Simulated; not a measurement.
# BaZrO3 (Pm-3m): converging the G0W0 gap, part 2 of 2

Wanted: a G0W0 gap for BaZrO3 (Pm-3m) that is converged in bands and cutoff, or an estimate of the limit.

G0W0 on PBE, plane waves, PAW. Known limits of the many-body steps: not at the basis limit; no spin-orbit coupling; coarse k mesh.

So far. Step 4 (472 empty bands, screening to 200 eV): Against the run with 4×4×4 mesh, 219 empty bands, screening to 120 eV, the gap moves by +0.11 eV.

**5. Changing the frequency model: 4×4×4 mesh, 219 empty bands, screening to 120 eV, plasmon pole**

A plasmon pole stands in for the full frequency dependence of the screening; this run shows what that costs in accuracy. Bands and cutoff differ from the step before, so it is read against an earlier run that matches them.

File input.yaml:

```yaml
crystal:
  lattice:
    - [4.19134, 0.0, 0.0]
    - [0.0, 4.19134, 0.0]
    - [0.0, 0.0, 4.19134]
  atoms:
    - { symbol: Ba, position: [0.0, 0.0, 0.0] }
    - { symbol: Zr, position: [0.5, 0.5, 0.5] }
    - { symbol: O, position: [0.0, 0.5, 0.5] }
    - { symbol: O, position: [0.5, 0.0, 0.5] }
    - { symbol: O, position: [0.5, 0.5, 0.0] }
kpoints:
  mp_grid: { grid: [4, 4, 4] }
hamiltonian:
  xc: pbe
scf:
  occupations: { method: fixed }
gw:
  n_empty_bands: 219
  ecut_chi: 120
  qp_bands: [v2, c2]
  qp_kpoints: band_edges
  screening: { model: godby_needs }
```

Started as:

```console
dft run input.yaml --threads 3 --pin off --max-ram 64512MiB --backend cuda --events-out ev --progress --plain --runs-dir out --devices 1 --max-vram 24GiB  # rebuilt from the run's record
```

Numbers of over 12 decimals in the logs are rounded to 6 here.

The log of the run:

```text
GPUs: using 1 of 1 available (devices: 1).
[...]
GPU FFT provider: cuFFT
GPU libraries: cuBLAS 13.8.2, cuFFT 12.4.0, cuSOLVER 12.3.4
Crystal: 5 atoms, lattice volume = 73.631 Å³
Basis set: ecut = 420 eV, 1419 PW (Γ)
Bands: 25, of which v1, the nominal top of the filled ones, is band 20 counted from 1 (19 counted from 0)
Symmetry: 48 space group operations
[...]
k-points: 10 of 64
[...]
1    22     14.2512   -11.1355    -4.7198   -16.9231  0.8214    15.3230    15.3190  root
[...]
9    19      9.8328   -25.4957     4.6041   -20.4220  0.7722     9.3619     9.3632  root
     9    20      9.8328   -25.4957     4.6041   -20.4220  0.7722     9.3619     9.3632  root
     9    21     15.9012    -7.5861    -4.3449   -12.6896  0.8441    16.6622    16.6599  root
     9    22     15.9012    -7.5861    -4.3449   -12.6896  0.8441    16.6622    16.6599  root
[key lines of the parts left out:]
SCF converged after 6 iterations
Free energy (F): -11844.660692 eV
Fermi energy:    9.832809 eV
```

It took 9.7 s on 1 × NVIDIA H100 80GB HBM3 (shared by 3 runs) with 3 threads of AMD EPYC 7R13 (Zen 3), shared host; peak memory 1.3 GiB.

This step gave:

| Quantity | Value |
| --- | --- |
| bands summed | 239 |
| plasmon-pole fit frequency | 27.37 eV |
| RPA ε∞ on this mesh (eigenvalues) | 4.747, 4.747, 4.747 |
| plane waves in the screening matrix | 251 |
| G0W0 gap on the mesh | 4.586 eV |
| k of the valence top | -0.5, -0.5, -0.5 |
| k of the conduction bottom | 0, 0, 0 |
| starting gap on the mesh | 3.234 eV |
| least direct G0W0 gap on the computed points | 4.802 eV |

Against the run with 4×4×4 mesh, 219 empty bands, screening to 120 eV, the gap moves by −0.03 eV.

**6. Changing the files: 4×4×4 mesh, 219 empty bands, screening to 120 eV, hard PAW files**

Other atomic data (hard PAW) test the pseudisation: the cutoff goes from 420 to 930 eV, with the same valence electrons.

input.yaml: that of step 5 with these lines changed.

```diff
@@ -15,2 +15,3 @@
   xc: pbe
+  pseudopotentials: { kind: paw, source: dft }
 scf:
@@ -22,2 +23,2 @@
   qp_kpoints: band_edges
-  screening: { model: godby_needs }
+  screening: { model: contour_deformation }
```

The log of the run:

```text
GPUs: using 1 of 1 available (devices: 1).
[...]
GPU FFT provider: cuFFT
GPU libraries: cuBLAS 13.8.2, cuFFT 12.4.0, cuSOLVER 12.3.4
Crystal: 5 atoms, lattice volume = 73.631 Å³
Basis set: ecut = 930 eV, 4729 PW (Γ)
Bands: 25, of which v1, the nominal top of the filled ones, is band 20 counted from 1 (19 counted from 0)
Symmetry: 48 space group operations
[...]
k-points: 10 of 64
[...]
1    22     14.2607   -11.1290    -4.7857   -16.9146  0.7956    15.2723    15.2606  root
[...]
9    19      9.8429   -25.4962     4.5464   -20.4208  0.7463     9.3101     9.3139  root
     9    20      9.8429   -25.4962     4.5464   -20.4208  0.7463     9.3101     9.3139  root
     9    21     15.9109    -7.5831    -4.3577   -12.6870  0.8277    16.6625    16.6572  root
     9    22     15.9109    -7.5831    -4.3577   -12.6870  0.8277    16.6625    16.6572  root
[key lines of the parts left out:]
SCF converged after 7 iterations
Free energy (F): -11830.224069 eV
Fermi energy:    9.842897 eV
```

The job ended after 15 s (1 × NVIDIA H100 80GB HBM3 (shared by 3 runs) with 3 threads; peak memory 1.4 GiB).

Numbers from this step:

| Property | Result |
| --- | --- |
| bands summed | 239 |
| RPA ε∞ on this mesh (eigenvalues) | 4.746, 4.746, 4.746 |
| plane waves in the screening matrix | 251 |
| G0W0 gap on the mesh | 4.616 eV |
| k of the valence top | -0.5, -0.5, -0.5 |
| k of the conduction bottom | 0, 0, 0 |
| starting gap on the mesh | 3.232 eV |
| least direct G0W0 gap on the computed points | 4.834 eV |

Against the run with 4×4×4 mesh, 219 empty bands, screening to 120 eV, the gap moves by −0.003 eV.

**7. Convergence and cost**

Times are wall times on 1 × NVIDIA H100 80GB HBM3 (shared by 3 runs) with 3 threads of AMD EPYC 7R13 (Zen 3), shared host, good to a factor of about two.

| mesh | files | frequency | bands summed | cutoff (eV) | start (eV) | G0W0 (eV) | time | host memory (GiB) |
| --- | --- | --- | --- | --- | --- | --- | --- | --- |
| 4×4×4 | default PAW | contour deformation | 97 | 60 | 3.234 | 4.677 | 7 s | 1.1 |
| 4×4×4 | default PAW | contour deformation | 239 | 120 | 3.234 | 4.619 | 14 s | 1.2 |
| 4×4×4 | default PAW | contour deformation | 492 | 200 | 3.234 | 4.728 | 14 s | 1.6 |
| 4×4×4 | default PAW | plasmon pole | 239 | 120 | 3.234 | 4.586 | 9.7 s | 1.3 |
| 4×4×4 | hard PAW | contour deformation | 239 | 120 | 3.232 | 4.616 | 15 s | 1.4 |

How the two edges are built up, in eV (the quasiparticle level is the starting level plus Σx plus Σc less Vxc):

| run | edge | start | Σx | Σc | Vxc | Z | QP |
| --- | --- | --- | --- | --- | --- | --- | --- |
| 97 bands | valence top | 9.83 | -25.50 | 4.86 | -20.42 | 0.75 | 9.62 |
| 97 bands | conduction bottom | 13.07 | -9.56 | -4.38 | -15.17 | 0.82 | 14.29 |
| 239 bands | valence top | 9.83 | -25.50 | 4.55 | -20.42 | 0.75 | 9.31 |
| 239 bands | conduction bottom | 13.07 | -9.56 | -4.74 | -15.17 | 0.81 | 13.93 |
| 492 bands | valence top | 9.83 | -25.50 | 4.31 | -20.42 | 0.74 | 9.07 |
| 492 bands | conduction bottom | 13.07 | -9.56 | -4.88 | -15.17 | 0.81 | 13.80 |

**8. What came out**

```yaml
97_bands_60_ev: 4.677 eV
239_bands_120_ev: 4.619 eV
492_bands_200_ev: 4.728 eV
mesh_and_start: 4×4×4, PBE
```

What this shows: From 97 to 492 bands the gap moves by +0.05 eV while the time grows 2.0-fold. Σc changes by −0.55 eV at the valence top and −0.49 eV at the conduction bottom, so the levels themselves move more than the gap between them. The gap turns back along the series, so no limit is drawn from it. The plasmon-pole model gives −0.03 eV against contour deformation, 2 % of the correction. Hard PAW files move the gap by −0.003 eV at equal bands and cutoff, −0.002 eV of it in the start. The 4×4×4 mesh is coarse for this cell (its supercell is 17 Å along the shortest edge). The RPA ε∞ on it, from the PBE start, is 4.73; such meshes misread the long-range screening, most where the gap is narrow. This is the ideal cubic cell; many perovskites, halides above all, are cubic only on average, and local tilts or off-centring can widen the gap. The many-body steps are scalar-relativistic: spin-orbit coupling is not in them.

[Paths, hosts, dates, memory and timing lines, banners, echoed tables and standing remarks are left out of the program output.]

[Logs are printed without paths, hosts, clocks, repeated set-up lines and the standing remarks that a program may print on its own settings, such as how far it seeks lower states.]

[Runs of the session that timed out or met a known fault of the program may be left out.]

[Cells called generated may have been cut or substituted from an entry of the Crystallography Open Database or the Materials Project.]

[Hosts, paths, dates, database ids (printed as entryN), source tags and the programs' standing remarks are cut or masked in the printed files.]
